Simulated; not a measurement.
### Gaps and forces of liquid ZrO2 at 3073 K (114 atoms) up the ladder of functionals

The cell holds 114 atoms: 76 O and 38 Zr. Cell: a = 11.827 Å, b = 11.827 Å, c = 11.827 Å, α = 90.0°, β = 90.0°, γ = 90.0°. 114 atoms (76 O, 38 Zr) placed at random at 4.46 g/cm^3, melted at 4500 K for 20 ps at fixed volume with the Morse and Coulomb pair potential with partial charges (Pedone, Malavasi, Menziani, Cormack and Segre, J. Phys. Chem. B 110, 11780 (2006)). Snapshot at the end of a hold of 20 ps at 3073 K and zero pressure.

```yaml
method: Kohn-Sham DFT, PBE, PAW (set soft_2), plane waves (and 6 further levels or steps)
program: unnamed code
settings_of_one_run: cutoff 420 eV, 1×1×1 k-mesh, Fermi-Dirac occupations, smearing width 0.265 eV, threads 6, repeats 1×1×1, PAW set soft 2
cost: 7 runs, 4.4 min in all on 1 × NVIDIA H100 80GB HBM3 with 6 threads of AMD EPYC 7R13 (Zen 3), shared host (the runs of this entry)
notes: One k-point samples the zone, so gaps and level spacings can miss the band edges.
free_energy_per_atom: -1774.1424 eV/atom
pressure: -9.487 GPa
r_m_s_force_component: 1.394 eV/Å
spacing_of_highest_filled_and_lowest_empty_level: 1.699 eV
wall_time_of_the_7_dft_runs: 4.4 min
```

In order of size, the gap is 1.65 eV (LDA), 1.68 eV (PBEsol), 1.70 eV (PBE), 1.93 eV (r2SCAN), 2.74 eV (HSE06), 3.07 eV (B3LYP) and 3.47 eV (PBE0). Among the changes of functional, dispersion, potentials or spin set against this reference, functional PBE0 moves the forces most, by 218 meV/Å r.m.s. (16 %).

[Logs are printed without paths, hosts, clocks, repeated set-up lines and the standing remarks that a program may print on its own settings, such as how far it seeks lower states.]

[Hosts, paths, dates, database ids (printed as entryN), source tags and the programs' standing remarks are cut or masked in the printed files.]
